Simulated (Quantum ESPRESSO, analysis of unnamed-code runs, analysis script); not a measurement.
## AlP (F-43m):Cd_Al, transition levels from a 54-atom cell (Quantum ESPRESSO)

The cell holds 54 atoms: 26 Al, 27 P and 1 Cd. Its edges and angles: a = 11.598 Å, b = 11.598 Å, c = 11.598 Å, α = 60.0°, β = 60.0°, γ = 60.0°. It derives from AlP (space group F-43m). Nearest the centre at fractional (0.333, 0.667, 0.667): Cd35 at 0.04 Å, P18 at 2.48 Å, P34 at 2.50 Å, P36 at 2.51 Å, P30 at 2.54 Å, Al21 at 3.86 Å, Al5 at 3.86 Å, Al23 at 3.87 Å.

* method: Quantum ESPRESSO plane-wave DFT, PBEsol, GBRV 1.5 PBEsol potentials; relaxation of all atoms of a defect supercell (and 4 further levels or steps)
* program: Quantum ESPRESSO 7.5 and analysis script
* settings of one run: k points one point (1/4, 1/4, 1/4), cutoff 544.228 eV, 117 bands, valence P: 5.0, Al: 3.0, Cd: 12.0 e, potential kinds P: us, Al: us, Cd: us, pp set GBRV 1.5 PBEsol, ecut scale 0.9, cell from relaxed with Quantum ESPRESSO at this level in an earlier run
* cost: 5 runs, 46 min in all on 4 MPI ranks of Arm Neoverse V1, shared host (the runs of this entry)
* notes: The program’s warnings: negative rho and the system is metallic, specify occupations. What this leaves open: PBEsol makes the gap too small and tends to spread out bound carriers; spin–orbit coupling, which can matter with heavy atoms, is left out; force components of up to 0.19 eV/Å remain in a run at the final settings.
* gap of the host: 1.45 eV
* formation energy at charge minus 1, Fermi level at the valence top, the exchanged atoms from their elements: 2.45 eV

With Quantum ESPRESSO, Cd_Al has (0/−1) at 0.27 eV from the valence top, in doubt (see the remarks), in a gap of 1.45 eV (charges −1 to 0 were run). The largest correction, 0.064 eV at charge −1, is 0.186 eV from the point charge and -0.122 eV from the shift.

[Hosts, paths, dates, database ids (printed as entryN), source tags and the programs' standing remarks are cut or masked in the printed files.]
